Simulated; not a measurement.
**Charge state 0 of V_N in AlN (F-43m)**

One charge state (0) of a vacancy in AlN (F-43m), run in a cell of 96 host atoms with 1 N taken out.

Main program and level: unnamed code; plane-wave PAW DFT, r2SCAN; relaxation and single points of a defect supercell.

### 1. The structure

The cell holds 95 atoms: 48 Al and 47 N. Its edges and angles: a = 9.269 Å, b = 12.359 Å, c = 12.359 Å, α = 60.0°, β = 60.0°, γ = 60.0°. It derives from AlN (space group F-43m). Nearest the centre at fractional (0.417, 0.562, 0.562): Al84 at 1.89 Å, Al54 at 1.89 Å, Al60 at 1.89 Å, Al53 at 1.89 Å, N61 at 3.09 Å, N30 at 3.09 Å, N55 at 3.09 Å, N24 at 3.09 Å.

Known beforehand: the electronic dielectric constant, 4.64, and the static one, 8.51, computed on the host (DFPT, PBEsol, on the r2SCAN cell), and a cell off the functional's own equilibrium shifts the ionic part.

The cell's shortest repeat is 9.3 Å.

The run is spin-polarised, with the moment locked to 1 μB.

### 2. Relaxing the atoms, r2SCAN

Each atom starts 0.05 Å or so off its site in a random direction: a symmetric start keeps its symmetry, and would miss off-centre moves and Jahn–Teller distortions. Forces are taken at one point at (¼, ¼, ¼). The electron count is odd, so at least one spin is unpaired; this run locks the moment at 1 μB.

q0_M1.relax/input.yaml reads:

```yaml
crystal:
  lattice:
    - [0.0, 6.55418986, 6.55418986]
    - [8.73891982, 0.0, 8.73891982]
    - [8.73891982, 8.73891982, 0.0]
  atoms:
    - { symbol: Al, position: [0.0, 0.0, 0.0] }
    - { symbol: "N", position: [0.08333333, 0.0625, 0.0625] }
    - { symbol: Al, position: [0.0, 0.0, 0.25] }
    - { symbol: "N", position: [0.08333333, 0.0625, 0.3125] }
    - { symbol: Al, position: [0.0, 0.0, 0.5] }
    - { symbol: "N", position: [0.08333333, 0.0625, 0.5625] }
    - { symbol: Al, position: [0.0, 0.0, 0.75] }
    - { symbol: "N", position: [0.08333333, 0.0625, 0.8125] }
    - { symbol: Al, position: [0.0, 0.25, 0.0] }
    - { symbol: "N", position: [0.08333333, 0.3125, 0.0625] }
    - { symbol: Al, position: [0.0, 0.25, 0.25] }
    - { symbol: "N", position: [0.08333333, 0.3125, 0.3125] }
    - { symbol: Al, position: [0.0, 0.25, 0.5] }
    - { symbol: "N", position: [0.08333333, 0.3125, 0.5625] }
    - { symbol: Al, position: [0.0, 0.25, 0.75] }
    - { symbol: "N", position: [0.08333333, 0.3125, 0.8125] }
    - { symbol: Al, position: [0.0, 0.5, 0.0] }
    - { symbol: "N", position: [0.08333333, 0.5625, 0.0625] }
    - { symbol: Al, position: [0.0, 0.5, 0.25] }
    - { symbol: "N", position: [0.08333333, 0.5625, 0.3125] }
    - { symbol: Al, position: [0.0, 0.5, 0.5] }
    - { symbol: "N", position: [0.08333333, 0.5625, 0.5625] }
    - { symbol: Al, position: [0.0, 0.5, 0.75] }
    - { symbol: "N", position: [0.08333333, 0.5625, 0.8125] }
    - { symbol: Al, position: [0.0, 0.75, 0.0] }
    - { symbol: "N", position: [0.08333333, 0.8125, 0.0625] }
    - { symbol: Al, position: [0.0, 0.75, 0.25] }
    - { symbol: "N", position: [0.08333333, 0.8125, 0.3125] }
    - { symbol: Al, position: [0.0, 0.75, 0.5] }
    - { symbol: "N", position: [0.08333333, 0.8125, 0.5625] }
    - { symbol: Al, position: [0.0, 0.75, 0.75] }
    - { symbol: "N", position: [0.08333333, 0.8125, 0.8125] }
    - { symbol: Al, position: [0.33333333, 0.0, 0.0] }
    - { symbol: "N", position: [0.41666667, 0.0625, 0.0625] }
    - { symbol: Al, position: [0.33333333, 0.0, 0.25] }
    - { symbol: "N", position: [0.41666667, 0.0625, 0.3125] }
    - { symbol: Al, position: [0.33333333, 0.0, 0.5] }
    - { symbol: "N", position: [0.41666667, 0.0625, 0.5625] }
    - { symbol: Al, position: [0.33333333, 0.0, 0.75] }
    - { symbol: "N", position: [0.41666667, 0.0625, 0.8125] }
    - { symbol: Al, position: [0.33333333, 0.25, 0.0] }
    - { symbol: "N", position: [0.41666667, 0.3125, 0.0625] }
    - { symbol: Al, position: [0.33333333, 0.25, 0.25] }
    - { symbol: "N", position: [0.41666667, 0.3125, 0.3125] }
    - { symbol: Al, position: [0.33333333, 0.25, 0.5] }
    - { symbol: "N", position: [0.41666667, 0.3125, 0.5625] }
    - { symbol: Al, position: [0.33333333, 0.25, 0.75] }
    - { symbol: "N", position: [0.41666667, 0.3125, 0.8125] }
    - { symbol: Al, position: [0.33333333, 0.5, 0.0] }
    - { symbol: "N", position: [0.41666667, 0.5625, 0.0625] }
    - { symbol: Al, position: [0.33333333, 0.5, 0.25] }
    - { symbol: "N", position: [0.41666667, 0.5625, 0.3125] }
    - { symbol: Al, position: [0.33333333, 0.5, 0.5] }
    - { symbol: Al, position: [0.33333333, 0.5, 0.75] }
    - { symbol: "N", position: [0.41666667, 0.5625, 0.8125] }
    - { symbol: Al, position: [0.33333333, 0.75, 0.0] }
    - { symbol: "N", position: [0.41666667, 0.8125, 0.0625] }
    - { symbol: Al, position: [0.33333333, 0.75, 0.25] }
    - { symbol: "N", position: [0.41666667, 0.8125, 0.3125] }
    - { symbol: Al, position: [0.33333333, 0.75, 0.5] }
    - { symbol: "N", position: [0.41666667, 0.8125, 0.5625] }
    - { symbol: Al, position: [0.33333333, 0.75, 0.75] }
    - { symbol: "N", position: [0.41666667, 0.8125, 0.8125] }
    - { symbol: Al, position: [0.66666667, 0.0, 0.0] }
    - { symbol: "N", position: [0.75, 0.0625, 0.0625] }
    - { symbol: Al, position: [0.66666667, 0.0, 0.25] }
    - { symbol: "N", position: [0.75, 0.0625, 0.3125] }
    - { symbol: Al, position: [0.66666667, 0.0, 0.5] }
    - { symbol: "N", position: [0.75, 0.0625, 0.5625] }
    - { symbol: Al, position: [0.66666667, 0.0, 0.75] }
    - { symbol: "N", position: [0.75, 0.0625, 0.8125] }
    - { symbol: Al, position: [0.66666667, 0.25, 0.0] }
    - { symbol: "N", position: [0.75, 0.3125, 0.0625] }
    - { symbol: Al, position: [0.66666667, 0.25, 0.25] }
    - { symbol: "N", position: [0.75, 0.3125, 0.3125] }
    - { symbol: Al, position: [0.66666667, 0.25, 0.5] }
    - { symbol: "N", position: [0.75, 0.3125, 0.5625] }
    - { symbol: Al, position: [0.66666667, 0.25, 0.75] }
    - { symbol: "N", position: [0.75, 0.3125, 0.8125] }
    - { symbol: Al, position: [0.66666667, 0.5, 0.0] }
    - { symbol: "N", position: [0.75, 0.5625, 0.0625] }
    - { symbol: Al, position: [0.66666667, 0.5, 0.25] }
    - { symbol: "N", position: [0.75, 0.5625, 0.3125] }
    - { symbol: Al, position: [0.66666667, 0.5, 0.5] }
    - { symbol: "N", position: [0.75, 0.5625, 0.5625] }
    - { symbol: Al, position: [0.66666667, 0.5, 0.75] }
    - { symbol: "N", position: [0.75, 0.5625, 0.8125] }
    - { symbol: Al, position: [0.66666667, 0.75, 0.0] }
    - { symbol: "N", position: [0.75, 0.8125, 0.0625] }
    - { symbol: Al, position: [0.66666667, 0.75, 0.25] }
    - { symbol: "N", position: [0.75, 0.8125, 0.3125] }
    - { symbol: Al, position: [0.66666667, 0.75, 0.5] }
    - { symbol: "N", position: [0.75, 0.8125, 0.5625] }
    - { symbol: Al, position: [0.66666667, 0.75, 0.75] }
    - { symbol: "N", position: [0.75, 0.8125, 0.8125] }
  host:
    repeats: [3, 4, 4]
    atoms:
      - { symbol: Al, position: [0.0, 0.0, 0.0] }
      - { symbol: "N", position: [0.25, 0.25, 0.25] }
basis:
  ecutwfc: 500
  xc_grid: 2
hamiltonian:
  xc: r2scan
  pseudopotentials: { kind: paw, paw: { folder: soft_1 } }
kpoints:
  mp_grid: { grid: [1, 1, 1], shift: [0.25, 0.25, 0.25] }
magnetization:
  spin_polarized: true
  initial_magnetization: 1
  spin_locking: { lock_magnetization: hard }
scf:
  occupations: { method: fixed }
  max_iter: 80
output:
  forces: true
  charged_corrections:
    epsilon: 4.64
    static_epsilon: 8.51
    defect_position: [0.416667, 0.5625, 0.5625]
relax:
  f_tol: 0.02
  max_steps: 80
  random_displacement: { amplitude: 0.05, seed: 8310 }
checkpoint:
  write: "../q0_M1.relax.run"
  compress: false
  write_wavefunctions: true
  write_every: 100000
```

Started as:

```
$ dft run input.yaml --threads 4 --pin off --max-ram 15073MiB --backend cpu --events-out ev --progress --plain --runs-dir out
```

Numbers of over 12 decimals in the logs are rounded to 6 here.

What it wrote:

```text
[... repeated set-up lines and file paths are left out, and long positions are rounded to six places ...]
Warning: This run holds its total moment fixed (magnetization.spin_locking.lock_magnetization: hard) and mixes its density by anderson or broyden (scf.mixing.algorithm, typed or taken by auto). [...]
Engine: dft, aarch64-unknown-linux-gnu
Pseudopotentials: kind: paw
Pseudopotential: Al, paw, valence charge 3, recommended cutoff 500 eV (meta_gga), soft_1/Al.paw
Pseudopotential: N, paw, valence charge 5, recommended cutoff 500 eV (meta_gga), soft_1/N.paw
Functional definition: r2SCAN
  parameter k0 = 0.174
  parameter k1 = 0.065
  parameter a1 = 4.9479
  exchange = r2scan_x(k0 = k0, k1 = k1, a1 = a1)
  correlation = r2scan_c
Crystal: 95 atoms, lattice volume = 1001.070 Å³
Basis set: ecut = 500 eV, 25403 PW (Γ), exchange–correlation on 144×192×192 points (8 copies of the dense FFT grid, shifted against one another)
Bands: 285, of which v1, the nominal top of the filled ones, is band 190 counted from 1 (189 counted from 0)
Symmetry: 1 space group operations
k-points: 1
Non-local potential: Al, projectors of the file, l = 0: 2, l = 1: 2, l = 2: 1
Non-local potential: N, projectors of the file, l = 0: 2, l = 1: 2, l = 2: 1
PAW form: soft (Blöchl's): semilocal exchange-correlation on the pseudo side does not see the compensation charge
PAW frozen core: Al, regenerated for the run's functional (the file was generated under x = pbe(κ = 0.804, μ = 0.219515), c = pbe(β = 0.066725))
PAW frozen core: N, regenerated for the run's functional (the file was generated under x = pbe(κ = 0.804, μ = 0.219515), c = pbe(β = 0.066725))
PAW one-centre angular grid: Al, 302 points (default); XC on 160 Gauss nodes
PAW one-centre angular grid: N, 302 points (default); XC on 160 Gauss nodes
Initial density: superposition of atomic densities (chi_scale 0.1, normalization cell, long waves kept (reshape's long-wave potential 0.19 eV rms))
Starting moments: Σ|m| = 1 μB on 95 of 95 sites
Initial wavefunctions: pseudopotential atomic-orbital guess
Functional: x = r2scan, c = r2scan; τ floored in thin density (d = 2e-4 eV/Å³)
SCF iter   1: F=—  HF=-44219.288300 eV  |F-HF|=—  |Δ(HF+E_count)|=         —  Δρ=6.68e-2 (↑6.63e-2 ↓6.68e-2)  dr2=2.21e2  dr2_τ=6.38e0  dr2_m=1.45e-2  M=1.000 μB ∫|m|=1.001 μB  β_m=1.20  ethr=3.10e-3  ⟨swp⟩=4.0  Hψ=1788  notcnv=0  defer=178
preconditioner: auto → Resta (q_TF=auto, 2.321 Å⁻¹)  ε∞=3.2  [insulator: Δε(μ)=0.093 eV  Ē_g=15.282 eV  n_scr=206 (ndim 8)  ℏωp=22.8 eV  f_vac=0.000  ε∞_Penn≈3.2]
spin=Collinear: Resta preconditioning applied to the charge; magnetization (m = ρ↑ − ρ↓) channel mixes plain (no charge-response kernel on spin).
SCF iter   2: F=—  HF=-44176.157700 eV  |F-HF|=—  |Δ(HF+E_count)|=    4.31e1  Δρ=3.40e-2 (↑3.40e-2 ↓3.40e-2)  dr2=5.78e1  dr2_τ=5.05e-1  dr2_m=7.48e-3  M=1.000 μB ∫|m|=1.080 μB  β_m=1.20  ethr=3.10e-3  ⟨swp⟩=3.0  Hψ=984  notcnv=0  defer=184  κ⁻¹=1.0e0(r=1)
SCF iter   3: F=—  HF=-44169.969941 eV  |F-HF|=—  |Δ(HF+E_count)|=    6.19e0  Δρ=1.74e-2 (↑1.74e-2 ↓1.74e-2)  dr2=7.61e0  dr2_τ=7.82e-2  dr2_m=1.54e-3  M=1.000 μB ∫|m|=1.215 μB  β_m=1.20  ethr=3.10e-3  ⟨swp⟩=2.5  Hψ=974  notcnv=0  defer=179  κ⁻¹=5.9e-2(r=2)
SCF iter   4: F=—  HF=-44170.786878 eV  |F-HF|=—  |Δ(HF+E_count)|=   8.17e-1  Δρ=1.15e-2 (↑1.15e-2 ↓1.15e-2)  dr2=2.72e0  dr2_τ=3.82e-2  dr2_m=3.30e-4  M=1.000 μB ∫|m|=1.218 μB  β_m=1.20  ethr=2.01e-3  ⟨swp⟩=2.0  Hψ=496  notcnv=0  defer=186  κ⁻¹=6.1e-3(r=3)
SCF iter   5: F=—  HF=-44171.077048 eV  |F-HF|=—  |Δ(HF+E_count)|=   2.90e-1  Δρ=1.40e-3 (↑1.34e-3 ↓1.40e-3)  dr2=6.16e-2  dr2_τ=1.10e-3  dr2_m=1.21e-3  M=1.000 μB ∫|m|=1.220 μB  β_m=1.20  ethr=7.19e-4  ⟨swp⟩=3.0  Hψ=686  notcnv=0  defer=185  κ⁻¹=1.0e-4(r=4)
SCF iter   6: F=—  HF=-44171.096521 eV  |F-HF|=—  |Δ(HF+E_count)|=   1.95e-2  Δρ=9.21e-4 (↑9.21e-4 ↓7.69e-4)  dr2=4.44e-2  dr2_τ=2.25e-4  dr2_m=8.02e-4  M=1.000 μB ∫|m|=1.183 μB  β_m=1.20  ethr=1.63e-5  ⟨swp⟩=3.0  Hψ=879  notcnv=0  defer=187  κ⁻¹=3.0e-5(r=5)
SCF iter   7: F=—  HF=-44171.098854 eV  |F-HF|=—  |Δ(HF+E_count)|=   2.33e-3  Δρ=7.86e-4 (↑7.86e-4 ↓6.66e-4)  dr2=3.17e-2  dr2_τ=1.83e-4  dr2_m=3.45e-4  M=1.000 μB ∫|m|=1.175 μB  β_m=1.20  ethr=1.17e-5  ⟨swp⟩=3.0  Hψ=679  notcnv=0  defer=187  κ⁻¹=1.1e-5(r=6)
SCF iter   8: F=—  HF=-44171.099142 eV  |F-HF|=—  |Δ(HF+E_count)|=   2.87e-4  Δρ=4.05e-4 (↑4.05e-4 ↓3.03e-4)  dr2=5.74e-3  dr2_τ=3.37e-5  dr2_m=3.97e-4  M=1.000 μB ∫|m|=1.160 μB  β_m=1.20  ethr=8.37e-6  ⟨swp⟩=4.0  Hψ=691  notcnv=0  defer=187  κ⁻¹=1.8e-6(r=7)
SCF iter   9: F=—  HF=-44171.100954 eV  |F-HF|=—  |Δ(HF+E_count)|=   1.81e-3  Δρ=3.09e-4 (↑3.09e-4 ↓2.32e-4)  dr2=3.27e-3  dr2_τ=2.04e-5  dr2_m=1.24e-4  M=1.000 μB ∫|m|=1.164 μB  β_m=1.20  ethr=1.51e-6  ⟨swp⟩=2.5  Hψ=868  notcnv=0  defer=187  κ⁻¹=1.1e-6(r=8)
SCF iter  10: F=—  HF=-44171.101617 eV  |F-HF|=—  |Δ(HF+E_count)|=   6.63e-4  Δρ=1.80e-4 (↑1.80e-4 ↓1.59e-4)  dr2=1.05e-3  dr2_τ=7.36e-6  dr2_m=2.15e-5  M=1.000 μB ∫|m|=1.168 μB  β_m=1.20  ethr=8.62e-7  ⟨swp⟩=3.0  Hψ=684  notcnv=0  defer=187  κ⁻¹=3.2e-6(r=8)
[...]
relax step   4: F+E_penalty+E_count = -44173.86139808 eV  Δ(F+E_penalty+E_count) = -3.196e-1 eV  max|allowed force component| = 1.563e-1 eV/Å  Δτ_max = 0.0999 Å  (7 SCF iters, dr2 threshold 1.00e-4 eV, accepted)
relax step   5: F+E_penalty+E_count = -44173.63592384 eV  Δ(F+E_penalty+E_count) = +2.255e-1 eV  max|allowed force component| = 1.171e0 eV/Å  Δτ_max = 0.1120 Å  (11 SCF iters, dr2 threshold 1.53e-6 eV, rejected (line search))
relax step   6: F+E_penalty+E_count = -44173.87715441 eV  Δ(F+E_penalty+E_count) = -1.576e-2 eV  max|allowed force component| = 3.494e-2 eV/Å  Δτ_max = 0.0172 Å  (12 SCF iters, accepted)
relax step   7: F+E_penalty+E_count = -44173.87803609 eV  Δ(F+E_penalty+E_count) = -8.817e-4 eV  max|allowed force component| = 2.270e-2 eV/Å  Δτ_max = 0.0029 Å  (8 SCF iters, accepted)
[...]
relax step   8: F+E_penalty+E_count = -44173.87844444 eV  Δ(F+E_penalty+E_count) = -4.083e-4 eV  max|allowed force component| = 9.079e-3 eV/Å  Δτ_max = 0.0036 Å  (8 SCF iters, accepted)
NSCF: frozen V_eff on 1 k-points
the band table was solved once a step of the walk had ended and its energy, with any forces and stress, was formed, with the checks that follow a solve (3012 applications of the Hamiltonian). They found nothing against the state; [...]
iter 1 solved again at ethr=5.65e-12 eV; its pass at ethr=3.10e-3 eV (dr2=2.14e-8 eV) is discarded
SCF iter   1: F=—  HF=-44173.878444 eV  |F-HF|=—  |Δ(HF+E_count)|=         —  Δρ=8.14e-7 (↑8.14e-7 ↓7.84e-7)  dr2=2.14e-8  dr2_τ=1.34e-10  dr2_m=2.93e-10  M=1.000 μB ∫|m|=1.239 μB  β_m=1.20  ethr=5.65e-12  ⟨swp⟩=1.0  Hψ=1584  notcnv=0
SCF iter   2: F=-44173.878444 eV  HF=-44173.878444 eV  |F-HF|=3.95e-9  |Δ(HF+E_count)|=   6.18e-9  Δρ=6.15e-7 (↑6.15e-7 ↓5.77e-7)  dr2=1.37e-8  dr2_τ=6.29e-11  dr2_m=4.11e-11  M=1.000 μB ∫|m|=1.239 μB  ethr=5.64e-12  ⟨swp⟩=3.0  Hψ=960  notcnv=0
SCF 9 converged in 2 iterations: F = -44173.878444 eV  dr2 = 1.37e-8
NSCF: frozen V_eff on 1 k-points
the band table was solved once a step of the walk had ended and its energy, with any forces and stress, was formed, with the checks that follow a solve (2046 applications of the Hamiltonian). They found nothing against the state; [...]
SCF converged after 2 iterations
Stability not checked: this state was not tested for a lower state beside it, because the mixer in use, unlike msr1, does not test its closes by its own steps (another_mixer; see scf.mixing.algorithm and scf.lower_state_search)
Magnetization: 1.0000 μB (190.0000 up, 189.0000 down)
Absolute magnetization: 1.2469 μB (∫|ρ↑−ρ↓|, with the PAW one-centre terms)
Spin contamination: 0.0203 ħ² per cell (⟨S²⟩ above its minimum at these occupations)
Per-site moments (μB) at R_I (Å): [(2.4251156352201208e-5, 0.780153), (0.000185393, 0.779954), (1.8522135603649793e-5, 0.779646), [... 92 left out ...]
Free energy (F): -44173.878444 eV
Harris-Foulkes:  -44173.878444 eV  (|F-HF|=3.95e-9)
Internal energy: -44173.878444 eV  (E = F + TS)
E sigma→0 (E₀):  -44173.878444 eV
Fermi energy:    9.901562 (↑ 9.901562, ↓ 7.151255) eV
--- Per-component energies (eV) ---
  E_band       = 523.671077
  E_kinetic    = 7430.104989
  E_local      = -10118.183975  (includes V_loc(G=0)·N_el)
  E_nonlocal   = 2059.405648
  E_hartree    = 3790.212846
  E_xc         = -4556.880411
  E_vxc        = -5565.827926  (∫ρ·V_xc dr)
  E_paw        = -28908.309627  (= ΣΔE_a)
  E_vpaw       = -1158.711288  (= ΣTr[D̂ρ^β])
  E_aug_tail   = -0.000333  (compensation charges beyond the density's cutoff)
  E_vtau       = 296.458274  (kinetic-family band-sum trace: ∫τ·v_τ [+ j·A + Jᵃ·Aᵃ] dr)
  E_ewald      = -13865.952847
  E_core_change = -4.274734  (= ΣΔE_core)
  E_smearing   = -0.000000  (= −TS)
  E_closure    = -0.000000  (closes the sum)
  Σ components = -44173.878444   (vs F -44173.878444, Δ=0.00e0)
--- Forces (eV/Å), atoms counted from 1 ---
  atom   1  Al     0.00183104    -0.00319306     0.00125823
  atom   2  N     -0.00097831     0.00357399     0.00109086
  [... 21 atoms left out ...]
  atom  24  N      0.00365824    -0.00005097    -0.00661610
  [... 5 atoms left out ...]
  atom  30  N      0.00403076    -0.00753728     0.00349508
  [... 17 atoms left out ...]
  atom  48  N     -0.00237921    -0.00001121    -0.00205007
  [... 4 atoms left out ...]
  atom  53  Al     0.00174011    -0.00844679    -0.00768751
  atom  54  Al     0.00538733    -0.00595273     0.00665555
  atom  55  N      0.00135973     0.00658992    -0.00342267
  [... 4 atoms left out ...]
  atom  60  Al     0.00294186     0.00349732    -0.00593605
  atom  61  N      0.00461892    -0.00187557     0.00604197
  [... 22 atoms left out ...]
  atom  84  Al     0.00224328     0.00729088     0.00723305
  atom  85  N      0.00367726     0.00180774     0.00060670
  [... 10 atoms left out ...]
  max |Σ_I F_I| component: 2.22e-2 eV/Å
--- Band table (eV) ---
  k-point 0 ↑: bands = ["-9.0260", "-8.4609", "-8.3084", "-8.2697", [... 277 left out ...] "18.3122", "18.4149", "18.5339", "18.5350"]
  k-point 0 ↓: bands = ["-9.0171", "-8.4524", "-8.2992", "-8.2590", [... 277 left out ...] "18.3453", "18.4317", "18.5532", "18.5560"]
--- Relaxed structure (8 steps of the walk, 7 accepted, 0 SCFs on fresh bases) ---
  F+E_penalty+E_count = -44173.87844444 eV   max|allowed force component| = 9.079e-3 eV/Å
  atoms:
    - { symbol: Al, position: [-0.000714, -0.000370, 0.000134] }
    - { symbol: N, position: [0.082149, 0.062350, 0.062820] }
    [... 21 atoms left out ...]
    - { symbol: N, position: [0.077744, 0.562320, 0.814972] }
    [... 5 atoms left out ...]
    - { symbol: N, position: [0.077739, 0.814458, 0.562832] }
    [... 17 atoms left out ...]
    - { symbol: N, position: [0.414568, 0.317930, 0.808809] }
    [... 4 atoms left out ...]
    - { symbol: Al, position: [0.344653, 0.495793, 0.496303] }
    - { symbol: Al, position: [0.326258, 0.508803, 0.749437] }
    - { symbol: N, position: [0.417200, 0.562363, 0.814089] }
    [... 4 atoms left out ...]
    - { symbol: Al, position: [0.326260, 0.748922, 0.509334] }
    - { symbol: N, position: [0.417215, 0.813599, 0.562838] }
    [... 22 atoms left out ...]
    - { symbol: Al, position: [0.666576, 0.494902, 0.495423] }
    - { symbol: N, position: [0.745953, 0.560860, 0.561340] }
    [... 10 atoms left out ...]
```

Elapsed: 6.8 min, on 4 threads of Arm Neoverse V2, shared host; peak memory 4.4 GiB.

Step by step:

| step | energy less that of the first step (eV) | largest force component (eV/Å) |
| --- | --- | --- |
| 1 | 0.0000 | 2.1399 |
| 2 | -1.9383 | 1.1173 |
| 3 | -2.4399 | 1.0284 |
| 4 | -2.7594 | 0.1563 |
| 5 | -2.5340 | 1.1714 |
| 6 | -2.7752 | 0.0349 |
| 7 | -2.7761 | 0.0227 |
| 8 | -2.7765 | 0.0091 |

Relaxation step 5 was tried and not accepted.

The atoms that moved most (Å, from the sites as typed, ahead of the random displacement, the mean shift of all atoms taken out):

| atom | dx | dy | dz | length |
| --- | --- | --- | --- | --- |
| Al84 | -0.083 | -0.037 | -0.037 | 0.098 |
| Al60 | 0.073 | 0.039 | -0.048 | 0.096 |
| Al54 | 0.073 | -0.048 | 0.039 | 0.096 |
| Al53 | -0.068 | 0.046 | 0.045 | 0.093 |
| N59 | 0.017 | 0.042 | -0.043 | 0.062 |
| N48 | 0.016 | -0.042 | 0.042 | 0.062 |
| N85 | -0.023 | -0.033 | -0.033 | 0.052 |
| N22 | -0.018 | 0.033 | 0.033 | 0.051 |

The largest force component ends at 0.0091 eV/Å, within the tolerance of 0.02 eV/Å. The energy fell by 2.78 eV, counted from the randomly displaced start.

The atoms nearest to the centre after the run:

| atom | distance (Å) |
| --- | --- |
| Al60 | 1.884 |
| Al53 | 1.888 |
| Al54 | 1.889 |
| Al84 | 1.894 |
| N59 | 3.027 |
| N48 | 3.033 |
| N85 | 3.035 |
| N22 | 3.051 |
| N61 | 3.108 |

(Part 1 of 2 ends here.)

[Logs are printed without paths, hosts, clocks, repeated set-up lines and the standing remarks that a program may print on its own settings, such as how far it seeks lower states.]

[Hosts, paths, dates, database ids (printed as entryN), source tags and the programs' standing remarks are cut or masked in the printed files.]

[A defect's name tells the site on which it was built; relaxed atoms can leave that site.]

[For some hosts the program warned that the k-mesh of the response run may be too coarse for force constants and the static dielectric constant; such warnings are not shown here.]
